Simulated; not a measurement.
# LaAg (Pm-3m): relaxing the cell for a phonon run

Wanted: the relaxed cell of LaAg (Pm-3m).

Main program and level: unnamed code; DFT PBEsol, scalar-relativistic, plane waves, PAW; PAW set soft_1.

## Step 1: The starting structure

Symmetry: Pm-3m, No. 221, cubic system. Conventional cell: a = 3.760 Å, b = 3.760 Å, c = 3.760 Å, α = 90.00°, β = 90.00°, γ = 90.00°. Nearest to La lie 8 Ag at 3.26 Å. Nearest to Ag lie 8 La at 3.26 Å. Farther neighbours are not listed.

## Step 2: Probe on a coarse mesh

First a cheap look: the gap decides the mesh and the occupations, the pressure tells how far the cell has to move.

The input, input.yaml:

```yaml
crystal:
  lattice:
    - [3.76, 0.0, 0.0]
    - [0.0, 3.76, 0.0]
    - [0.0, 0.0, 3.76]
  atoms:
    - { symbol: La, position: [0.5, 0.5, 0.5] }
    - { symbol: Ag, position: [0.0, 0.0, 0.0] }
kpoints:
  mp_grid: { grid: [6, 6, 6] }
hamiltonian:
  xc: pbesol
  pseudopotentials: { kind: paw, paw: { folder: soft_1 }, xc_functional: pbe }
scf:
  occupations: { method: gaussian, width: 0.1 }
output:
  forces: true
  stress: true
  eigenvalues: true
```

The run is started by

```console
> dft run input.yaml --threads 4 --pin off --max-ram 10240MiB --backend cpu --events-out ev --progress --plain --runs-dir out
```

Numbers of over 12 decimals in the logs are rounded to 6 here.

Output:

```text
Engine: dft, aarch64-unknown-linux-gnu
Pseudopotentials: kind: paw
Pseudopotential: La, paw, valence charge 11, recommended cutoff 420 eV (normal), soft_1/La.paw
Pseudopotential: Ag, paw, valence charge 19, recommended cutoff 420 eV (normal), soft_1/Ag.paw
Functional definition: PBEsol
  exchange = pbesol_x
  correlation = pbesol_c
Crystal: 2 atoms, lattice volume = 53.157 Å³
[...]
--- Band table (eV; the first three rows and the last of 20) ---
  k-point 0: bands = [... 11 lower, 8.6160, 8.6160, 8.6160, 13.4489, 13.4489, 14.8590, 14.8590, 14.8590]
  k-point 1: bands = [... 11 lower, 8.6102, 8.6102, 8.6294, 13.3730, 13.6272, 14.6992, 14.8477, 14.8477]
  k-point 2: bands = [... 11 lower, 8.6047, 8.6566, 9.6061, 12.9945, 13.2094, 14.7073, 14.7734, 14.7734]
  k-point 19: bands = [... 11 lower, 9.0245, 9.0245, 11.5206, 11.5206, 11.5206, 13.3496, 14.9085, 14.9085]
[key lines of the parts left out:]
SCF converged after 11 iterations
Free energy (F): -13684.211460 eV
Fermi energy:    13.230813 eV
P = ⅓ Tr σ = 0.1509 GPa (1.509 kbar)
```

Wall time 0.63 s (4 threads of Arm Neoverse V2, shared host); peak memory 0.34 GiB; 1.9 s of CPU time.

This step gave:

```
pressure          : 0.1509 GPa
volume per atom   : 26.58 Å³
gap on the k-mesh : 0 eV
```

The coarse mesh shows no gap and a pressure of 0.2 GPa.

## Step 3: Bringing the structure to rest

The cell and atoms are relaxed, since residual forces and stress would shift the frequencies.

input.yaml, the sections that differ from step 2:

```yaml
kpoints:
  mp_grid: { grid: [12, 12, 12] }
output:
  forces: true
  stress: true
  eigenvalues: true
  write_density: true
  write_potential: true
  elf: true
  volumetric_format: npy
relax:
  adjacent_minimum: "off"
  f_tol: 0.005
  max_steps: 80
  cell: { stress_tol: 0.05 }
# crystal, hamiltonian, scf: as in step 2
```

Output:

```text
[...]
Crystal: 2 atoms, lattice volume = 53.157 Å³
Basis set: ecut = 420 eV, 1021 PW (Γ), exchange–correlation on 54×54×54 points (8 copies of the dense FFT grid, shifted against one another)
Bands: 19, of which v1, the nominal top of the filled ones, is band 15 counted from 1 (14 counted from 0)
Symmetry: 48 space group operations
[...]
k-points: 84 of 1728
[...]
SCF iter   1: F=—  HF=-13689.243825 eV  |F-HF|=—  |Δ(HF+E_count)|=         —  Δρ=2.44e-1  dr2=5.25e1  ethr=3.10e-3  ⟨swp⟩=2.9  Hψ=5503  notcnv=0
[...]
SCF iter  10: F=-13684.230127 eV  HF=-13684.230128 eV  |F-HF|=9.49e-8  |Δ(HF+E_count)|=   1.15e-7  Δρ=1.08e-5  dr2=9.76e-8  ethr=3.33e-10  ⟨swp⟩=12.9  Hψ=13861  notcnv=0
SCF 1 converged in 10 iterations: F = -13684.230127 eV  dr2 = 9.76e-8
  Residual-converged pass: ⟨swp⟩=1.0  Hψ=1934  notcnv=0  max |occ|·‖R‖ = 7.1e-9 eV (tolerance 1.0e-8 eV)  dr2=9.76e-8  dr2_onsite=1.28e-8  max |Δocc| = 4.0e-10
[...]
relax step   1: F+E_penalty+E_count = -13684.23012749 eV  Δ(F+E_penalty+E_count) = +0.000e0 eV  max|allowed force component| = 1.091e-29 eV/Å  Δτ_max = 0.0000 Å  P = -0.344 GPa  Ω = 53.157 Å³  (10 SCF iters, dr2 threshold 1.00e-7 eV, accepted)
Crystal: 2 atoms, lattice volume = 52.731 Å³
[...]
iter 1 solved again at ethr=4.35e-6 eV; its pass at ethr=3.10e-3 eV (dr2=1.31e-3 eV) is discarded
[...]
SCF iter   5: F=-13684.230492 eV  HF=-13684.230492 eV  |F-HF|=1.36e-8  |Δ(HF+E_count)|=   2.59e-8  Δρ=7.34e-6  dr2=2.94e-8  ethr=6.67e-10  ⟨swp⟩=10.2  Hψ=12921  notcnv=0
SCF 2 converged in 5 iterations: F = -13684.230492 eV  dr2 = 2.94e-8
[...]
relax step   2: F+E_penalty+E_count = -13684.23049226 eV  Δ(F+E_penalty+E_count) = -3.648e-4 eV  max|allowed force component| = 1.512e-30 eV/Å  Δτ_max = 0.0000 Å  P = +0.125 GPa  Ω = 52.731 Å³  energy of the carried Pulay correction = +6.987e-5 eV  (5 SCF iters, dr2 threshold 2.00e-7 eV, accepted)
Crystal: 2 atoms, lattice volume = 52.844 Å³
[...]
SCF iter   5: F=-13684.230517 eV  HF=-13684.230517 eV  |F-HF|=2.05e-9  |Δ(HF+E_count)|=   5.69e-9  Δρ=2.44e-6  dr2=3.33e-9  ethr=1.31e-10  ⟨swp⟩=8.2  Hψ=10540  notcnv=0
SCF 3 converged in 5 iterations: F = -13684.230517 eV  dr2 = 3.33e-9
relax step   3: F+E_penalty+E_count = -13684.23051747 eV  Δ(F+E_penalty+E_count) = -2.521e-5 eV  max|allowed force component| = 8.415e-30 eV/Å  Δτ_max = 0.0000 Å  P = -0.001 GPa  Ω = 52.844 Å³  energy of the carried Pulay correction = +5.128e-5 eV  (5 SCF iters, dr2 threshold 3.92e-8 eV, accepted)
[...]
SCF iter   5: F=-13684.230469 eV  HF=-13684.230469 eV  |F-HF|=1.82e-12  |Δ(HF+E_count)|=  7.28e-12  Δρ=2.30e-8  dr2=2.71e-13  ethr=1.00e-12  ⟨swp⟩=5.5  Hψ=7252  notcnv=0
SCF 4 converged in 5 iterations: F = -13684.230469 eV  dr2 = 2.71e-13
relax step   4: F+E_penalty+E_count = -13684.23046866 eV  Δ(F+E_penalty+E_count) = +4.881e-5 eV  max|allowed force component| = 3.418e-30 eV/Å  Δτ_max = 0.0000 Å  P = -0.001 GPa  Ω = 52.844 Å³  stress off target by 9.61e-4 GPa  SCF on the basis re-selected at this cell (its energy is not comparable with the rows above)  (5 SCF iters)
basis re-selected at this cell: Δ(F+E_penalty+E_count) = +4.881e-5 eV, ΔP = -0.000 GPa vs the last step (what re-selecting the basis moved, of the pressure what is left beyond the Pulay correction that the steps carried, after the strain that the cell walked since its last selection, with what the two solves' SCF thresholds leave and, on support functions, any second-order correction that the steps lacked; it is no m [...]
SCF converged after 5 iterations
Free energy (F): -13684.230469 eV
[...]
Internal energy: -13684.220281 eV  (E = F + TS)
E sigma→0 (E₀):  -13684.225375 eV
Entropy (-TS):   -0.010188 eV (-5.094 meV/atom)
Fermi energy:    13.385395 eV
[...]
--- Stress (GPa, compression-positive) ---
       -0.000961      -0.000000       0.000000
       -0.000000      -0.000961      -0.000000
        0.000000      -0.000000      -0.000961
  P = ⅓ Tr σ = -0.0010 GPa (-0.010 kbar)
--- Band table (eV; the first three rows and the last of 84) ---
  k-point 0: bands = [... 11 lower, 8.6877, 8.6877, 8.6877, 13.5474, 13.5474, 14.9705, 14.9705, 14.9705]
  k-point 1: bands = [... 11 lower, 8.6861, 8.6861, 8.6914, 13.5271, 13.6073, 14.9296, 14.9685, 14.9685]
  k-point 2: bands = [... 11 lower, 8.6823, 8.6823, 8.7013, 13.4701, 13.7290, 14.8087, 14.9584, 14.9584]
  k-point 83: bands = [... 11 lower, 9.0999, 9.0999, 11.5997, 11.5997, 11.5997, 13.4480, 15.0219, 15.0219]
--- Relaxed structure (3 steps of the walk, 3 accepted, 1 SCFs on fresh bases) ---
  F+E_penalty+E_count = -13684.23046866 eV   max|allowed force component| = 3.418e-30 eV/Å   (the final SCF, on the basis selected at the relaxed cell)
  cell:  # Å, volume = 52.8444 Å³
    - [3.752606, 0, 0]
    - [0.0, 3.752606, 0]
    - [0, 0, 3.752606]
  atoms:
    - { symbol: La, position: [0.500000, 0.500000, 0.500000] }
    - { symbol: Ag, position: [0, 0, 0] }
```

The job ended after 5.6 s (4 threads; peak memory 0.42 GiB).

The steps of the relaxation:

| step | energy less that of the first step (eV) | largest force component (eV/Å) | pressure (GPa) | volume (Å³) |
| --- | --- | --- | --- | --- |
| 1 | 0.0000 | 0.0000 | -0.34 | 53.16 |
| 2 | -0.0004 | 0.0000 | 0.13 | 52.73 |
| 3 | -0.0004 | 0.0000 | 0.00 | 52.84 |
| 4* | -0.0003 | 0.0000 | 0.00 | 52.84 |

Relaxation steps marked * repeat the geometry before them on a plane-wave basis chosen anew for their cell, so energy and pressure can jump there.

Forces are held to the 48 operations that the run works with; a distortion that breaks them can't arise in this run.

| conventional cell, symmetrised | before | after | change |
| --- | --- | --- | --- |
| a (Å) | 3.760 | 3.753 | -0.2 % |
| b (Å) | 3.760 | 3.753 | -0.2 % |
| c (Å) | 3.760 | 3.753 | -0.2 % |
| volume (Å³/atom) | 26.58 | 26.42 | -0.6 % |

Final coordinates:

```xyz
2
Lattice="3.7526 0.0000 0.0000 0.0000 3.7526 0.0000 0.0000 0.0000 3.7526" Properties=species:S:1:pos:R:3 pbc="T T T"
La    1.8763    1.8763    1.8763
Ag    0.0000    0.0000    0.0000
```

This step gave:

| Item | Value |
| --- | --- |
| pressure | -9.61e-4 GPa |
| volume per atom | 26.42 Å³ |

Electrostatic potential energy in the ac plane at fractional y = 0.000, with atoms of Ag within 0.2 Å of it. With pseudopotentials it is smooth inside the atoms' cores, unlike the true potential.

Values in eV, 14 rows by 14 columns, each cell a mean:
```
  1  -9 -15  -5   9  15  16  17  16  14   7 -10 -15  -6
-13 -15 -12   1  12  15  16  16  16  14  10  -4 -14 -15
-12  -9  -1   9  14  15  16  16  16  15  13   7  -4 -10
  5   8  11  14  15  15  15  15  15  15  14  13  10   7
 14  14  15  15  15  14  14  14  14  14  15  15  14  14
 16  16  16  15  15  14  13  13  13  14  15  16  16  16
 17  17  16  15  15  14  13  13  13  14  15  16  16  17
 17  16  16  15  15  14  13  13  13  14  15  16  16  16
 15  15  15  15  15  14  14  14  14  14  15  15  15  15
  8  10  12  14  15  15  15  15  15  15  15  14  12   9
 -7  -4   3  11  14  15  15  15  15  15  14   9   1  -5
-15 -15 -11   3  12  15  16  16  16  15  11  -1 -12 -15
 -3 -11 -15  -4  10  15  16  17  16  14   8  -9 -15  -9
 10  -3 -15  -7   8  15  17  17  16  14   5 -12 -13   1
```
Columns run along a (3.8 Å; values clipped at the 3rd and 97th percentile), rows up along c (3.8 Å). Atoms in or near the plane, at fractional coordinates: Ag at (0.00, 0.00).

Valence density in the ac plane at fractional y = 0.000, with atoms of Ag within 0.2 Å of it. It is the smooth field of the valence electrons, not physical close to the nuclei.

Ten steps, logarithmic in the rise over the least value, from '_' (0 e/Å³) to '@' (21 e/Å³), each cell a mean:
```
@@%%##==::________..::++##@@
%%##++--..__________..--**##
++==--....__________..::--++
::::....______________....::
....______________________..
____________________________
____________________________
____________________________
____________________________
::....________________....::
==--::..____________....--==
##**++::..__________..--++##
@@%%**--..________..::==##%%
@@@@##==::________..::++%%@@
```
Columns run along a (3.8 Å), rows up along c (3.8 Å). Atoms in or near the plane, at fractional coordinates: Ag at (0.00, 0.00).

ELF in the ac plane at fractional y = 0.000, with atoms of Ag within 0.2 Å of it. It is the smooth field of the valence electrons, not physical close to the nuclei.

Ten even steps from '_' (0.05) to '@' (0.84), each cell a mean:
```
%%##++--::::------::::==++##
**++==--::::------::::--==++
====--::::--------::::::--==
::::::::::::::..::::::::::::
::::::--::....__..::::::::::
------::::..______..::------
------::..__________..------
------::..________..::------
::::::--::..____....::--::::
::::::::::::....::::::::::::
----::::::--::::::--::::----
++++==::::::------::::--==++
##**++--::::------::::==++##
@@##++--::::------::::==**%%
```
Columns run along a (3.8 Å), rows up along c (3.8 Å). Atoms in or near the plane, at fractional coordinates: Ag at (0.00, 0.00).

In this step the volume went from 26.58 to 26.42 Å³/atom.

## Step 4: Tight relaxation

Phonons need a cell at rest on their own settings, so the relaxation is repeated with tight tolerances on forces and stress on the k mesh and occupations of the first response run.

input.yaml, the sections that differ from step 3:

```yaml
crystal:
  lattice:
    - [3.7526062995, 0.0, 0.0]
    - [0.0, 3.7526062995, 0.0]
    - [0.0, 0.0, 3.7526062995]
  atoms:
    - { symbol: La, position: [0.5, 0.5, 0.5] }
    - { symbol: Ag, position: [0.0, 0.0, 0.0] }
scf:
  occupations: { method: methfessel_paxton, width: 0.2 }
output:
  forces: true
  stress: true
  eigenvalues: true
relax:
  adjacent_minimum: "off"
  f_tol: 0.001
  max_steps: 60
  cell: { stress_tol: 0.01 }
# kpoints, hamiltonian: as in step 3
```

Output:

```text
[...]
Crystal: 2 atoms, lattice volume = 52.844 Å³
Basis set: ecut = 420 eV, 1021 PW (Γ), exchange–correlation on 54×54×54 points (8 copies of the dense FFT grid, shifted against one another)
Bands: 19, of which v1, the nominal top of the filled ones, is band 15 counted from 1 (14 counted from 0)
[... 1 set-up line as in the run before ...]
[...]
k-points: 84 of 1728
[...]
k-point 83: bands = [... 11 lower, 9.1010, 9.1010, 11.5995, 11.5995, 11.5995, 13.4475, 15.0191, 15.0191, ... 4 higher]
--- Relaxed structure (1 steps of the walk, 1 accepted, 1 SCFs on fresh bases) ---
[...]
cell:  # Å, volume = 52.8444 Å³
    - [3.7526062995, 0.0, 0.0]
    - [0.0, 3.7526062995, 0.0]
    - [0.0, 0.0, 3.7526062995]
  atoms:
    - { symbol: La, position: [0.5, 0.5, 0.5] }
    - { symbol: Ag, position: [0.0, 0.0, 0.0] }
[key lines of the parts left out:]
SCF converged after 5 iterations
Free energy (F): -13684.224963 eV
Fermi energy:    13.383075 eV
P = ⅓ Tr σ = -0.0094 GPa (-0.094 kbar)
```

Run time: 3.5 s. Hardware: 4 threads; peak memory 0.42 GiB.

Little changed from the start: no atom moved by 0.005 Å and no cell edge by 0.1 %.

This step gave:

| Item | Value |
| --- | --- |
| pressure | -0.009353 GPa |

The forces vanish by symmetry and the pressure is -0.009 GPa, within the tolerances set. The cell now holds 26.42 Å³/atom.

## Step 5: Outcome

```yaml
space_group_after_relaxation_within_0p01_a: Pm-3m
lattice_constant_a: 3.753 Å
lattice_constant_b: 3.753 Å
lattice_constant_c: 3.753 Å
volume_per_atom: 26.4 Å³
```

**Reading.** The forces vanish by symmetry and the pressure is -0.009 GPa, within the tolerances set. The cell now holds 26.42 Å³/atom. The relaxation keeps the symmetry of its start, so it says nothing on stability against lower symmetry. Spin-orbit coupling is left out, which can matter for the heavy elements here. The PAW files were made for PBE and serve the other functionals too.

[Logs are printed without paths, hosts, clocks, repeated set-up lines and the standing remarks that a program may print on its own settings, such as how far it seeks lower states.]

[Hosts, paths, dates, database ids (printed as entryN), source tags and the programs' standing remarks are cut or masked in the printed files.]
